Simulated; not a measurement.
Entries from a set of simulations; values are calculated unless marked as measured.

### Ho (P6_3/mmc): electron–phonon coupling and resistivity

It takes space group P6_3/mmc (No. 194, hexagonal). Conventional cell: a = 3.592 Å, b = 3.592 Å, c = 5.561 Å, α = 90.00°, β = 90.00°, γ = 120.00°. Nearest to Ho lie 12 Ho at 3.47 to 3.59 Å.

```xyz
2
Lattice="3.5924 0.0000 0.0000 -1.7962 3.1112 0.0000 0.0000 0.0000 5.5615" Properties=species:S:1:pos:R:3 pbc="T T T"
Ho    0.0000    2.0741    1.3904
Ho    1.7962    1.0371    4.1711
```

```yaml
method: DFT PBE, scalar-relativistic, plane waves, norm-conserving pseudopotentials, 4f of the trivalent lanthanide in the core
program: unnamed code
settings_of_one_run: cutoff 680.285 eV, 12×12×6 k-mesh, Methfessel-Paxton occupations, smearing width 0.2 eV, 18×18×12 scattering mesh, 3×3×3 q-mesh
cost: 8 runs, 14 min in all on 4 threads of Arm Neoverse V2, shared host (the runs of this entry)
notes: This run has no spin polarisation, although Ho can carry a moment. The resistivity is not converged: the component that moves most changes by 11 % between the two finest meshes at 300 K. At 800 K the mean free path from ρℓ/ρ falls to about 0.71 nm in the direction where it is shortest, a few atomic spacings, where real metals begin to saturate below the Boltzmann values. In the run quoted no mode is imaginary at the wavevectors of the 3×3×3 mesh; wavevectors off that mesh are interpolated. Only scattering by harmonic phonons counts; impurities, grain boundaries and thermal expansion are left out.
run: PBE, q 3×3×3, k 12×12×6, scattering 18×18×12
coupling_constant_lambda: 0.671
log_mean_phonon_energy_omega_log: 8.39 meV
states_at_the_fermi_level: 1.7 states/eV/spin/cell
resistivity_at_300_k: 66.6, 66.6, 30.4 μΩ cm (xx, yy, zz)
drude_plasma_energy: 3.61, 3.61, 5.36 eV (xx, yy, zz)
resistivity_times_mean_free_path: 14.1, 14.1, 6.27 × 10⁻¹⁶ Ω m² (xx, yy, zz)
hall_coefficient_at_300_k: -0.68, -0.68, -29 (field along x, y, z) × 10⁻¹¹ m³/C
change_between_its_two_finest_scattering_meshes: λ 2 %, resistivity at 300 K 11 %
time_of_that_run: 6.7 min
```

On the last rung that gave a resistivity at the base settings (q 3×3×3, k 12×12×6, scattering 18×18×12), Ho (P6_3/mmc) has λ = 0.67 and a phonon-limited resistivity of 54.5 μΩ cm at 300 K. Spin-disorder or residual scattering, left out here, can add to the phonon part.

[Logs are printed without paths, hosts, clocks, repeated set-up lines and the standing remarks that a program may print on its own settings, such as how far it seeks lower states.]

[Hosts, paths, dates, database ids (printed as entryN), source tags and the programs' standing remarks are cut or masked in the printed files.]
